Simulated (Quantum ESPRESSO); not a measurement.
**MoTe2 (2H): bulk modulus from a few volumes**

How stiff is 2H MoTe2 under hydrostatic load? Each row relaxes cell and atoms at a set pressure. The phase is followed to these pressures whether or not it stays the stable one.

Calculated with Quantum ESPRESSO 7.5, PBE-D3(BJ), GBRV 1.5 ultrasoft potentials, cutoff 680 eV, Fermi–Dirac smearing 0.02 eV, k-mesh 9×9×2, no spin polarisation, no spin-orbit coupling.

Reference cell, relaxed at zero pressure with PBE-D3(BJ) (P6_3/mmc): a = 3.5080 Å, b = 3.5080 Å, c = 13.6877 Å, α = 90.00°, β = 90.00°, γ = 120.00°.

```
atom       x       y       z
  Te  0.3333  0.6667  0.6169
  Te  0.6667  0.3333  0.1169
  Te  0.3333  0.6667  0.8831
  Te  0.6667  0.3333  0.3831
  Mo  0.3333  0.6667  0.2500
  Mo  0.6667  0.3333  0.7500
```

| V (Å³/atom) | V/V0 | P (GPa) | E − E0 (meV/atom) |
| --- | --- | --- | --- |
| 24.9060 | 1.0244 | −0.987 | 1.7 |
| 23.8304 | 0.9802 | 0.981 | 1.6 |
| 23.4290 | 0.9637 | 1.970 | 5.5 |
| 22.2173 | 0.9138 | 5.948 | 35.1 |
| 21.7383 | 0.8941 | 7.938 | 56.1 |

V0 = 24.3123 Å³ an atom, where the residual pressure P0 is +0.001 GPa. **Question.** Fit the Birch–Murnaghan law and give the pressure and the energy at V = 22.7624 Å³ an atom, a row left out above.

With the Eulerian strain f = ½[(V0/V)^(2/3) − 1] and F = (P − P0)/[3f(1 + 2f)^(5/2)], the third-order law is the line F = B0 + (3/2) B0 (B′ − 4) f.

| f | F (GPa) |
| --- | --- |
| 0.03873 | 56.69 |
| 0.03096 | 55.10 |
| 0.01249 | 49.41 |
| 0.00672 | 47.03 |
| −0.00798 | 42.98 |

A straight line through the 5 rows: the means are 0.01618 for f and 50.242 for F, Σ(Δx)² = 0.001414 and ΣΔxΔy = 0.4261, so the slope is 0.4261/0.001414 = 301.4 and the intercept 50.242 − (301.4)(0.01618) = 45.364.

Hence B0 = 45.4 GPa and B′ = 4 + (301.4)/(1.5 × 45.4) = 8.43. For the withheld volume f = 0.02245, F = 52.13 GPa and P = 3.92 GPa. The run itself gives 3.97 GPa, so the estimate misses by 0.05 GPa; the fitted rows themselves lie up to 0.05 GPa off the law.

Integrating the same law gives E − E0 = (9/2) B0 V0 f²[1 + (B′ − 4) f] + P0(V0 − V), with 1 GPa Å³ = 6.2415 meV: 17.2 meV an atom. The run itself gives 18.1 meV, so the estimate misses by 0.9 meV; the fitted rows themselves lie up to 1.7 meV off the law.

Measured cost of this study's runs, whether or not they are used above (Quantum ESPRESSO's pw.x, PBE-D3(BJ), Te2Mo, 6 atoms, k-mesh 9×9×2, cutoff 680.3 eV), all on 8 MPI ranks of Arm Neoverse V2, shared host:

| run | runs | wall time |
| --- | --- | --- |
| cell relaxation | 1 | 42 s |
| cell relaxation, bands at fixed density and linear response | 4 | 4.2 to 6.7 min each |
| cell relaxation and bands at fixed density | 3 | 2.7 to 3 min each |

[Logs are printed without paths, hosts, clocks, repeated set-up lines and the standing remarks that a program may print on its own settings, such as how far it seeks lower states.]
